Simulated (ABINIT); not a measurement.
PtSe2 (P-3m1), treated twice.

```xyz
3
Lattice="3.7173 0.0000 0.0000 -1.8587 3.2193 0.0000 0.0000 0.0000 5.8201" Properties=species:S:1:pos:R:3 pbc="T T T"
Pt    0.0000    0.0000    0.0000
Se    1.8587    1.0731    4.5083
Se    0.0000    2.1462    1.3118
```

The cell and positions are those that the Materials Project relaxed with its own functionals (PBE, PBE+U or r2SCAN), kept fixed. Spin-orbit coupling is left out unless a run names it.

The first (ABINIT, G0W0 on PBE, norm-conserving files, 3×3×2 mesh, 215 bands, screening to 163.3 eV, Godby-Needs plasmon pole) moved the gap on the mesh from 0.74 eV to 1.54 eV.

What gap does the second give (ABINIT, evGW on PBE, norm-conserving files, 3×3×2 mesh, 215 bands, screening to 163.3 eV, Godby-Needs plasmon pole, carried to self-consistency)?

1.70 eV, that is +0.16 eV from the first. Updating W too weakens the screening and widens the gap further.

A denser mesh or path gives a starting gap of 0.60 eV: the GW mesh misses a band edge, so its gaps are not the fundamental one.

The 3×3×2 mesh is coarse for this cell, which bears on the long-range parts of exchange and screening.

Measured cost of this study's runs, whether or not they are used above (ABINIT, PBE, PtSe2, 3 atoms, cutoff 48 Ha), all on 4 MPI ranks of Arm Neoverse V1, shared host:

| run | k-mesh | bands | screening cutoff | frequencies | runs | wall time |
| --- | --- | --- | --- | --- | --- | --- |
| SCF | 6×6×4 | – | – | – | 1 | 2 min |
| states at fixed density | 3×3×2 | 235 | – | – | 1 | 3.8 min |
| screening | 3×3×2 | 215 | 6 Ha | plasmon pole | 1 | 1.9 min |
| G0W0 self-energy | 3×3×2 | 215 | 6 Ha | plasmon pole | 1 | 34 s |
| screening, one cycle | 3×3×2 | 215 | 6 Ha | plasmon pole | 4 | 49 to 62 s each |
| evGW self-energy, one cycle | 3×3×2 | 215 | 6 Ha | plasmon pole | 2 | 3.6 min each |

Each time is that of one step. Some steps read the files of earlier runs, which need not all be listed here.

[Paths, hosts, dates, memory and timing lines, banners, echoed tables and standing remarks are left out of the program output.]

[Logs are printed without paths, hosts, clocks, repeated set-up lines and the standing remarks that a program may print on its own settings, such as how far it seeks lower states.]

[Runs of the session that timed out or met a known fault of the program may be left out.]

[Hosts, paths, dates, database ids (printed as entryN), source tags and the programs' standing remarks are cut or masked in the printed files.]

[G0W0 gaps are taken among the corrected bands and points alone; a level outside them can change the order at an edge.]

[Where the unnamed code stands beside ABINIT at settings called matched, ABINIT's density can come from a denser mesh and the files from another edition; pairs whose starting gaps differed by over 0.03 eV were left out, so agreement reads better than it is.]
